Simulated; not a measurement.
## One crystal, many levels of theory: HgS (P3_221)

Wanted: a ladder of band gaps for HgS (P3_221), from density functionals to G0W0.

Method: density functionals, hybrids and G0W0, plane waves, PAW.

## (1) The starting structure

The structure is trigonal, space group P3_221 (No. 154). The conventional cell has a = 4.431 Å, b = 4.431 Å, c = 9.746 Å, α = 90.00°, β = 90.00°, γ = 120.00°. Nearest to Hg lie 2 S at 2.39 Å. S has 2 Hg at 2.39 Å nearest. Farther neighbours and most contacts between anions are not listed.

The cell and positions are those that the Materials Project relaxed with its own functionals (PBE, PBE+U or r2SCAN), kept fixed. Spin-orbit coupling is left out unless a step names it. The default PAW set here is soft_2. Its files were made with PBE.

## (2) LDA on the 6×6×2 mesh

This step: DFT, LDA, plane waves, PAW.

File input.yaml:

```yaml
crystal:
  lattice:
    - [4.4307081365, 0.0, 0.0]
    - [-2.2153540683, 3.837105803, 0.0]
    - [0.0, 0.0, 9.745591]
  atoms:
    - { symbol: Hg, position: [0.24155, 0.0, 0.66666667] }
    - { symbol: Hg, position: [0.75845, 0.75845, 0.0] }
    - { symbol: Hg, position: [0.0, 0.24155, 0.33333333] }
    - { symbol: S, position: [0.543488, 0.0, 0.16666667] }
    - { symbol: S, position: [0.456512, 0.456512, 0.5] }
    - { symbol: S, position: [0.0, 0.543488, 0.83333333] }
kpoints:
  mp_grid: { grid: [6, 6, 2] }
  band_path:
    path:
      - [0.0, 0.0, 0.0]
      - [0.5, 0.0, 0.0]
      - [0.33333333, 0.33333333, 0.0]
      - [0.0, 0.0, 0.5]
      - [0.5, 0.0, 0.5]
      - [0.33333333, 0.33333333, 0.5]
      - [0.0, 0.0, 0.3]
    npoints: 1
hamiltonian:
  xc: lda
scf:
  occupations: { method: fixed }
  n_extra_bands: 6
output:
  eigenvalues: true
```

Started as:

```sh
$ dft run input.yaml --threads 3 --pin off --max-ram 64512MiB --backend cuda --events-out ev --progress --plain --runs-dir out --devices 1 --max-vram 24GiB  # rebuilt from the run's record
```

Numbers of over 12 decimals in the logs are rounded to 6 here.

Output:

```text
scf.n_extra_bands = 6 over 39 filled bands (N_el = 78.0): the run solves 45 bands
GPUs: using 1 of 1 available (devices: 1).
Engine: dft, x86_64-unknown-linux-gnu
Pseudopotentials: kind: paw
Pseudopotential: Hg, paw, valence charge 20, recommended cutoff 420 eV (normal), Hg.paw
Pseudopotential: S, paw, valence charge 6, recommended cutoff 420 eV (normal), S.paw
Functional definition: SPW92
  exchange = slater_x
  correlation = pw_c
device memory: the entry about to start is reckoned to put 3.4 GiB on a device that reports 70.5 GiB free (of which the cap on the GPU budget leaves the run 24.0 GiB)
GPU FFT provider: cuFFT
GPU libraries: cuBLAS 13.8.2, cuFFT 12.4.0, cuSOLVER 12.3.4
Crystal: 6 atoms, lattice volume = 165.686 Å³
Basis set: ecut = 420 eV, 3267 PW (Γ)
Bands: 45, of which v1, the nominal top of the filled ones, is band 39 counted from 1 (38 counted from 0)
Symmetry: 6 space group operations
Space group: P3221 (ITA 154), of the structure as read, at distance tolerance 5.5e-5 Å
k-points: 14 of 72 (time reversal used)
Non-local potential: Hg, projectors of the file, l = 0: 3, l = 1: 2, l = 2: 2, l = 3: 1
Non-local potential: S, projectors of the file, l = 0: 2, l = 1: 2, l = 2: 2
PAW form: soft (Blöchl's): semilocal exchange-correlation on the pseudo side does not see the compensation charge
PAW frozen core: Hg, regenerated for the run's functional, and the local potential with it (the file was generated under x = pbe(κ = 0.804, μ = 0.219515), c = pbe(β = 0.066725))
PAW frozen core: S, regenerated for the run's functional, and the local potential with it (the file was generated under x = pbe(κ = 0.804, μ = 0.219515), c = pbe(β = 0.066725))
PAW one-centre angular grid: Hg, 590 points (default); XC on 64 Gauss nodes
PAW one-centre angular grid: S, 110 points (default); XC on 64 Gauss nodes
Initial density: superposition of atomic densities (neutral atoms: chi_scale 0, normalization atom), corrected by the library's trained network
Initial wavefunctions: pseudopotential atomic-orbital guess
GPU buffer pool allocated for 64800 grid points (all kernels)
GPU transforms: local potential and band sums: pruned to the plane-wave sphere, on 30×30×72
Functional: x = slater, c = lda
SCF iter   1: F=—  HF=-43176.385764 eV  |F-HF|=—  |Δ(HF+E_count)|=         —  Δρ=5.48e-3  dr2=5.74e-2  ethr=1.77e-3  ⟨swp⟩=5.0  Hψ=2283  notcnv=0  defer=49
preconditioner: auto → Resta (q_TF=auto, 2.406 Å⁻¹)  ε∞=6.4  [insulator: Δε(μ)=1.519 eV  Ē_g=9.132 eV  n_scr=36 (ndim 8)  ℏωp=21.2 eV  f_vac=0.078  ε∞_Penn≈6.4]
SCF iter   2: F=—  HF=-43176.371943 eV  |F-HF|=—  |Δ(HF+E_count)|=   1.38e-2  Δρ=2.83e-3  dr2=1.47e-2  ethr=7.35e-5  ⟨swp⟩=2.0  Hψ=773  notcnv=0  defer=53
SCF iter   3: F=—  HF=-43176.368123 eV  |F-HF|=—  |Δ(HF+E_count)|=   3.82e-3  Δρ=4.70e-4  dr2=5.33e-4  ethr=1.89e-5  ⟨swp⟩=2.0  Hψ=749  notcnv=0  defer=53
SCF iter   4: F=—  HF=-43176.368537 eV  |F-HF|=—  |Δ(HF+E_count)|=   4.13e-4  Δρ=1.73e-4  dr2=5.22e-5  ethr=6.84e-7  ⟨swp⟩=2.4  Hψ=949  notcnv=0  defer=48
SCF iter   5: F=—  HF=-43176.368387 eV  |F-HF|=—  |Δ(HF+E_count)|=   1.50e-4  Δρ=5.59e-5  dr2=7.03e-6  ethr=6.69e-8  ⟨swp⟩=2.0  Hψ=1052  notcnv=0  defer=27
SCF iter   6: F=—  HF=-43176.368388 eV  |F-HF|=—  |Δ(HF+E_count)|=   1.51e-6  Δρ=1.25e-5  dr2=3.21e-7  ethr=9.01e-9  ⟨swp⟩=2.4  Hψ=955  notcnv=0  defer=27
SCF iter   7: F=-43176.368389 eV  HF=-43176.368389 eV  |F-HF|=3.71e-9  |Δ(HF+E_count)|=   1.70e-7  Δρ=2.47e-6  dr2=1.40e-8  ethr=1.28e-10  ⟨swp⟩=8.9  Hψ=2006  notcnv=0
SCF 1 converged in 7 iterations: F = -43176.368389 eV  dr2 = 1.40e-8
[...]
device memory: the entry about to start is reckoned to put 2.5 GiB on a device that reports 70.5 GiB free (of which the cap on the GPU budget leaves the run 24.0 GiB)
NSCF: frozen V_eff on 7 k-points
SCF converged after 7 iterations
Free energy (F): -43176.368389 eV
Harris-Foulkes:  -43176.368389 eV  (|F-HF|=3.71e-9)
Internal energy: -43176.368389 eV  (E = F + TS)
E sigma→0 (E₀):  -43176.368389 eV
Fermi energy:    6.203871 eV
--- Per-component energies (eV) ---
  E_band       = -1611.346068
  E_kinetic    = 2123.581592
  E_local      = -10665.479124  (includes V_loc(G=0)·N_el)
  E_nonlocal   = 330.085215
  E_hartree    = 4499.987983
  E_xc         = -939.777884
  E_vxc        = -1041.588902  (∫ρ·V_xc dr)
  E_paw        = -30670.974065  (= ΣΔE_a)
  E_vpaw       = -1357.919510  (= ΣTr[D̂ρ^β])
  E_aug_tail   = 0.002527  (compensation charges beyond the density's cutoff)
  E_ewald      = -7855.982503
  E_core_change = 2.187871  (= ΣΔE_core)
  E_smearing   = -0.000000  (= −TS)
  E_closure    = -0.000000  (closes the sum)
  Σ components = -43176.368389   (vs F -43176.368389, Δ=0.00e0)
--- Band table (eV; the first three rows and the last of 14) ---
  k-point 0: bands = [... 35 lower, 4.9715, 6.1044, 6.1924, 6.1924, 7.7583, 9.4585, 9.4585, 10.7072, ... 2 higher]
  k-point 1: bands = [... 35 lower, 5.0382, 6.1407, 6.2039, 6.2039, 8.5291, 8.5291, 9.1848, 10.6178, ... 2 higher]
  k-point 2: bands = [... 35 lower, 5.1228, 5.6892, 5.9350, 6.1332, 8.1058, 9.6228, 9.8453, 10.2934, ... 2 higher]
  k-point 13: bands = [... 35 lower, 4.4451, 4.8577, 4.8577, 5.6609, 9.1336, 9.5031, 9.5031, 10.8978, ... 2 higher]
```

Wall time 1.8 s (1 × NVIDIA H100 80GB HBM3 (shared by 3 runs) with 3 threads of AMD EPYC 7R13 (Zen 3), shared host); peak memory 0.97 GiB; 2.6 s of CPU time.

In the SCF lines HF is the Harris–Foulkes energy and dr2 the Hartree energy of the density residual, in eV; the loop may stop once dr2 is under the threshold and the program's other checks hold. Hψ counts applications of the Hamiltonian.

Numbers from this step:

```yaml
gap: 1.539 eV
valence_top_at: k = (0.000, 0.000, 0.300)
conduction_bottom_at: Γ
least_direct_gap: 1.566 eV
```

Over mesh and listed points the gap is 1.539 eV, from k = (0.000, 0.000, 0.300) to k = Γ. The least direct gap found is 1.566 eV, at k = Γ. On the 6×6×2 mesh alone the same run gives 1.554 eV, so that mesh misses an edge of LDA: 1.554 − 1.539 = +0.015 eV.

## (3) PBEsol on the 6×6×2 mesh

This step: DFT, PBEsol, plane waves, PAW.

Edit input.yaml of step 2 so:

```diff
@@ -25,3 +25,3 @@
 hamiltonian:
-  xc: lda
+  xc: pbesol
 scf:
```

Output:

```text
[...]
GPUs: using 1 of 1 available (devices: 1).
[...]
GPU FFT provider: cuFFT
GPU libraries: cuBLAS 13.8.2, cuFFT 12.4.0, cuSOLVER 12.3.4
Crystal: 6 atoms, lattice volume = 165.686 Å³
Basis set: ecut = 420 eV, 3267 PW (Γ)
Bands: 45, of which v1, the nominal top of the filled ones, is band 39 counted from 1 (38 counted from 0)
Symmetry: 6 space group operations
[...]
k-points: 14 of 72 (time reversal used)
[...]
GPU buffer pool allocated for 64800 grid points (all kernels)
[...]
SCF iter   1: F=—  HF=-43659.578975 eV  |F-HF|=—  |Δ(HF+E_count)|=         —  Δρ=3.52e-3  dr2=3.11e-2  ethr=1.77e-3  ⟨swp⟩=5.0  Hψ=2283  notcnv=0  defer=49
[...]
SCF iter   7: F=-43659.572207 eV  HF=-43659.572207 eV  |F-HF|=1.84e-8  |Δ(HF+E_count)|=   4.38e-7  Δρ=2.54e-6  dr2=1.41e-8  ethr=1.28e-10  ⟨swp⟩=9.3  Hψ=2040  notcnv=0
SCF 1 converged in 7 iterations: F = -43659.572207 eV  dr2 = 1.41e-8
[...]
NSCF: frozen V_eff on 7 k-points
SCF converged after 7 iterations
Free energy (F): -43659.572207 eV
[...]
Internal energy: -43659.572207 eV  (E = F + TS)
E sigma→0 (E₀):  -43659.572207 eV
Fermi energy:    6.378259 eV
[...]
--- Band table (eV; the first three rows and the last of 14) ---
  k-point 0: bands = [... 35 lower, 5.1533, 6.2762, 6.3665, 6.3665, 8.0078, 9.7258, 9.7258, 10.9748, ... 2 higher]
  k-point 1: bands = [... 35 lower, 5.2248, 6.3135, 6.3783, 6.3783, 8.7859, 8.7859, 9.4618, 10.8769, ... 2 higher]
  k-point 2: bands = [... 35 lower, 5.3099, 5.8734, 6.1112, 6.3101, 8.3658, 9.8807, 10.1055, 10.5656, ... 2 higher]
  k-point 13: bands = [... 35 lower, 4.6342, 5.0516, 5.0516, 5.8569, 9.3869, 9.7616, 9.7616, 11.1716, ... 2 higher]
```

It took 2.5 s on 1 × NVIDIA H100 80GB HBM3 (shared by 3 runs) with 3 threads; peak memory 0.97 GiB; 2.9 s of CPU time.

This step gave:

```
gap                  : 1.614 eV
valence top at       : k = (0.000, 0.000, 0.300)
conduction bottom at : Γ
least direct gap     : 1.641 eV
```

Over mesh and listed points the gap is 1.614 eV, from k = (0.000, 0.000, 0.300) to k = Γ. The least direct gap found is 1.641 eV, at k = Γ. On the 6×6×2 mesh alone the same run gives 1.630 eV, so that mesh misses an edge of PBEsol: 1.630 − 1.614 = +0.016 eV. PBEsol against LDA: 1.614 − 1.539 = +0.075 eV, with the same mesh, files and cutoff, and both edges at the same k points.

## (4) PBE on the 6×6×2 mesh

Levels along a band path and on the mesh show where this functional puts the band edges.

This step: DFT, PBE, plane waves, PAW.

Edit input.yaml of step 3 so:

```diff
@@ -16,14 +16,10 @@
     path:
-      - [0.0, 0.0, 0.0]
-      - [0.5, 0.0, 0.0]
-      - [0.33333333, 0.33333333, 0.0]
-      - [0.0, 0.0, 0.5]
-      - [0.5, 0.0, 0.5]
-      - [0.33333333, 0.33333333, 0.5]
-      - [0.0, 0.0, 0.3]
-    npoints: 1
+      - [[0.0, 0.0, 0.0], [0.5, 0.0, 0.0], [0.33333333, 0.33333333, 0.0], [0.0, 0.0, 0.0], [0.0, 0.0, 0.5], [0.5, 0.0, 0.5], [0.33333333, 0.33333333, 0.5], [0.0, 0.0, 0.5]]
+      - [[0.5, 0.0, 0.5], [0.5, 0.0, 0.0]]
+      - [[0.33333333, 0.33333333, 0.5], [0.33333333, 0.33333333, 0.0]]
+    npoints: 10
 hamiltonian:
-  xc: pbesol
+  xc: pbe
 scf:
-  occupations: { method: fixed }
+  occupations: { method: fermi_dirac, width: 0.02 }
   n_extra_bands: 6
@@ -31 +27,5 @@
   eigenvalues: true
+  write_density: true
+  write_potential: true
+  elf: true
+  volumetric_format: npy
```

Output:

```text
[...]
GPUs: using 1 of 1 available (devices: 1).
[...]
GPU FFT provider: cuFFT
GPU libraries: cuBLAS 13.8.2, cuFFT 12.4.0, cuSOLVER 12.3.4
Crystal: 6 atoms, lattice volume = 165.686 Å³
Basis set: ecut = 420 eV, 3267 PW (Γ)
Bands: 45, of which v1, the nominal top of the filled ones, is band 39 counted from 1 (38 counted from 0)
Symmetry: 6 space group operations
[...]
--- Band table (eV; the first three rows and the last of 14) ---
  k-point 0: bands = [... 35 lower, 5.2782, 6.3829, 6.4735, 6.4735, 8.1823, 9.9375, 9.9375, 11.1694, ... 2 higher]
  k-point 1: bands = [... 35 lower, 5.3499, 6.4197, 6.4852, 6.4852, 8.9604, 8.9604, 9.7233, 11.0331, ... 2 higher]
  k-point 2: bands = [... 35 lower, 5.4353, 5.9977, 6.2245, 6.4198, 8.5454, 10.0499, 10.2839, 10.7930, ... 2 higher]
  k-point 13: bands = [... 35 lower, 4.7753, 5.1984, 5.1984, 5.9864, 9.5588, 9.9224, 9.9224, 11.3951, ... 2 higher]
[key lines of the parts left out:]
SCF converged after 6 iterations
Free energy (F): -44147.461770 eV
Fermi energy:    7.346603 eV
```

Run time: 3.5 s. Hardware: 1 × NVIDIA H100 80GB HBM3 (shared by 3 runs) with 3 threads; peak memory 1 GiB; 4.3 s of CPU time.

This step gave:

```yaml
gap: 1.681 eV
valence_top_at: k = (0.000, 0.000, 0.300)
conduction_bottom_at: Γ
least_direct_gap: 1.709 eV
```

Over mesh and path the gap is 1.681 eV, from k = (0.000, 0.000, 0.300) to k = Γ. The least direct gap found is 1.709 eV, at k = Γ. On the 6×6×2 mesh alone the same run gives 1.697 eV, so that mesh misses an edge of PBE: 1.697 − 1.681 = +0.016 eV. PBE against PBEsol: 1.681 − 1.614 = +0.067 eV, with the same mesh, files and cutoff, and both edges at the same k points.

## (5) PBE+SOC on the 6×6×2 mesh

This run has two-component orbitals with spin-orbit coupling.

This step: DFT, PBE with spin-orbit coupling, plane waves, PAW.

input.yaml, the sections that differ from step 4:

```yaml
kpoints:
  mp_grid: { grid: [6, 6, 2] }
  band_path:
    path:
      - [0.0, 0.0, 0.0]
      - [0.5, 0.0, 0.0]
      - [0.33333333, 0.33333333, 0.0]
      - [0.0, 0.0, 0.5]
      - [0.5, 0.0, 0.5]
      - [0.33333333, 0.33333333, 0.5]
      - [0.0, 0.0, 0.3]
    npoints: 1
scf:
  occupations: { method: fixed }
  n_extra_bands: 12
magnetization:
  noncollinear: true
  spin_orbit: true
# crystal, hamiltonian, output: as in step 4
```

Output:

```text
[...]
GPUs: using 1 of 1 available (devices: 1).
[...]
non-collinear run that drives no moment, with spin-orbit: no starting moment large enough to seed its density (crystal.atoms[].spin), no starting occupations that ask for one, no magnetisation constraint and no magnetic field, so the semilocal B_xc is pinned to zero
[...]
GPU FFT provider: cuFFT
[...]
k-point 0: bands = [... 74 lower, 6.4775, 6.4775, 6.4881, 6.4881, 8.2027, 8.2027, 9.8758, 9.8758, ... 8 higher]
  k-point 1: bands = [... 74 lower, 6.4985, 6.4985, 6.5007, 6.5007, 8.9382, 8.9382, 8.9922, 8.9922, ... 8 higher]
  k-point 2: bands = [... 74 lower, 6.2163, 6.2398, 6.4006, 6.4463, 8.5506, 8.5561, 10.0217, 10.0555, ... 8 higher]
  k-point 13: bands = [... 74 lower, 5.2020, 5.2020, 5.9906, 5.9906, 9.5410, 9.5410, 9.8693, 9.8913, ... 8 higher]
[key lines of the parts left out:]
SCF converged after 8 iterations
Magnetization: |M| = 0.0000 μB,  M = (+0.0000, +0.0000, +0.0000) μB
Free energy (F): -44269.367743 eV
Fermi energy:    6.500719 eV
```

Wall time 4.1 s (1 × NVIDIA H100 80GB HBM3 (shared by 3 runs) with 3 threads); peak memory 1.2 GiB.

Numbers from this step:

| Item | Value |
| --- | --- |
| gap | 1.686 eV |
| valence top at | k = (0.000, 0.000, 0.300) |
| conduction bottom at | Γ |
| least direct gap | 1.715 eV |

Over mesh and listed points the gap is 1.686 eV, from k = (0.000, 0.000, 0.300) to k = Γ. The least direct gap found is 1.715 eV, at k = Γ. On the 6×6×2 mesh alone the same run gives 1.702 eV, so that mesh misses an edge of PBE+SOC: 1.702 − 1.686 = +0.016 eV. PBE+SOC against PBE: 1.686 − 1.681 = +0.005 eV, with the same mesh, set of files (read in its fully relativistic form for the spin-orbit run) and cutoff, and both edges at the same k points. The spin-orbit run sees mesh and listed points alone, so its gap is an upper bound: the coupling can move an edge off these points, the more so as this crystal has no centre of inversion, and the change over the zone, its sign included where it is small, is not known.

## (6) HSE06 on the 6×6×2 mesh

HSE06 mixes in a quarter of exact exchange at short range.

This step: DFT, HSE06, plane waves, PAW.

Edit input.yaml of step 5 so:

```diff
@@ -25,9 +25,6 @@
 hamiltonian:
-  xc: pbe
+  xc: hse06
 scf:
   occupations: { method: fixed }
-  n_extra_bands: 12
-magnetization:
-  noncollinear: true
-  spin_orbit: true
+  n_extra_bands: 6
 output:
```

Output:

```text
[...]
GPUs: using 1 of 1 available (devices: 1).
[...]
davidson cushion auto → on  (no smearing: the cushion is to keep the highest requested band from converging to the state above it; pin scf.eigensolver.cushion to override)
[...]
GPU FFT provider: cuFFT
GPU libraries: cuBLAS 13.8.2, cuFFT 12.4.0, cuSOLVER 12.3.4
Crystal: 6 atoms, lattice volume = 165.686 Å³
Basis set: ecut = 420 eV, 3267 PW (Γ)
[...]
Fermi energy:    5.790859 eV
[...]
--- Band table (eV; the first three rows and the last of 14) ---
  k-point 0: bands = [... 35 lower, 4.6368, 5.6622, 5.7849, 5.7849, 8.4164, 10.2933, 10.2933, 11.7202, ... 2 higher]
  k-point 1: bands = [... 35 lower, 4.7239, 5.7322, 5.7909, 5.7909, 9.3149, 9.3149, 9.9754, 11.6844, ... 2 higher]
  k-point 2: bands = [... 35 lower, 4.8117, 5.2814, 5.5078, 5.7321, 8.8550, 10.5424, 10.7512, 11.1953, ... 2 higher]
  k-point 13: bands = [... 35 lower, 4.0809, 4.4250, 4.4250, 5.3130, 9.9793, 10.4250, 10.4250, 11.7538, ... 2 higher]
[key lines of the parts left out:]
Free energy (F): -44159.024342 eV
```

Run time: 29 s. Hardware: 1 × NVIDIA H100 80GB HBM3 (shared by 3 runs) with 3 threads; peak memory 1.5 GiB; 40 s of CPU time.

Numbers from this step:

* gap: 2.606 eV
* valence top at: k = (0.000, 0.000, 0.300)
* conduction bottom at: Γ
* least direct gap: 2.631 eV
* exact-exchange fraction: 0.25

Over mesh and listed points the gap is 2.606 eV, from k = (0.000, 0.000, 0.300) to k = Γ. The least direct gap found is 2.631 eV, at k = Γ. On the 6×6×2 mesh alone the same run gives 2.626 eV, so that mesh misses an edge of HSE06: 2.626 − 2.606 = +0.020 eV. HSE06 against PBE: 2.606 − 1.681 = +0.925 eV, with the same mesh, files and cutoff, and both edges at the same k points.

## (7) PBE0 on the 6×6×2 mesh

PBE0 mixes in a quarter of exact exchange at all distances.

This step: DFT, PBE0, plane waves, PAW.

Edit input.yaml of step 6 so:

```diff
@@ -25,3 +25,3 @@
 hamiltonian:
-  xc: hse06
+  xc: pbe0
 scf:
@@ -31,5 +31 @@
   eigenvalues: true
-  write_density: true
-  write_potential: true
-  elf: true
-  volumetric_format: npy
```

Output:

```text
[...]
GPUs: using 1 of 1 available (devices: 1).
[...]
GPU FFT provider: cuFFT
GPU libraries: cuBLAS 13.8.2, cuFFT 12.4.0, cuSOLVER 12.3.4
Crystal: 6 atoms, lattice volume = 165.686 Å³
Basis set: ecut = 420 eV, 3267 PW (Γ)
Bands: 45, of which v1, the nominal top of the filled ones, is band 39 counted from 1 (38 counted from 0)
Symmetry: 6 space group operations
[...]
k-points: 14 of 72 (time reversal used)
[...]
Fermi energy:    5.419436 eV
[...]
--- Band table (eV; the first three rows and the last of 14) ---
  k-point 0: bands = [... 35 lower, 4.2676, 5.2819, 5.4115, 5.4115, 8.7222, 10.6254, 10.6254, 12.0893, ... 2 higher]
  k-point 1: bands = [... 35 lower, 4.3571, 5.3552, 5.4194, 5.4194, 9.6480, 9.6480, 10.2867, 12.0652, ... 2 higher]
  k-point 2: bands = [... 35 lower, 4.4445, 4.8965, 5.1289, 5.3562, 9.1762, 10.9009, 11.1041, 11.5421, ... 2 higher]
  k-point 13: bands = [... 35 lower, 3.6973, 4.0232, 4.0232, 4.9341, 10.3296, 10.7898, 10.7898, 12.1010, ... 2 higher]
[key lines of the parts left out:]
Free energy (F): -44150.860586 eV
```

Run time: 16 s. Hardware: 1 × NVIDIA H100 80GB HBM3 (shared by 3 runs) with 3 threads; peak memory 1.5 GiB.

Numbers from this step:

```yaml
gap: 3.284 eV
valence_top_at: k = (0.000, 0.000, 0.300)
conduction_bottom_at: Γ
least_direct_gap: 3.311 eV
exact_exchange_fraction: 0.25
```

Over mesh and listed points the gap is 3.284 eV, from k = (0.000, 0.000, 0.300) to k = Γ. The least direct gap found is 3.311 eV, at k = Γ. On the 6×6×2 mesh alone the same run gives 3.303 eV, so that mesh misses an edge of PBE0: 3.303 − 3.284 = +0.019 eV. PBE0 against HSE06: 3.284 − 2.606 = +0.678 eV, with the same mesh, files and cutoff, and both edges at the same k points.

(Continued in part 2 of 2.)

[Paths, hosts, dates, memory and timing lines, banners, echoed tables and standing remarks are left out of the program output.]

[Logs are printed without paths, hosts, clocks, repeated set-up lines and the standing remarks that a program may print on its own settings, such as how far it seeks lower states.]

[Runs of the session that timed out or met a known fault of the program may be left out.]

[Cells called generated may have been cut or substituted from an entry of the Crystallography Open Database or the Materials Project.]

[Hosts, paths, dates, database ids (printed as entryN), source tags and the programs' standing remarks are cut or masked in the printed files.]

[Where an RPA ε∞ is given, it is that of the G0W0 mesh and is not shown converged in it. Names of k-points follow the symmetry that the program found, which can be lower than the space group named. Band edges on a path are those of the sampled points; other points can move an edge, and change direct to indirect where valleys lie close.]

[Hybrid gaps are those of their k-mesh and are not shown converged in it.]
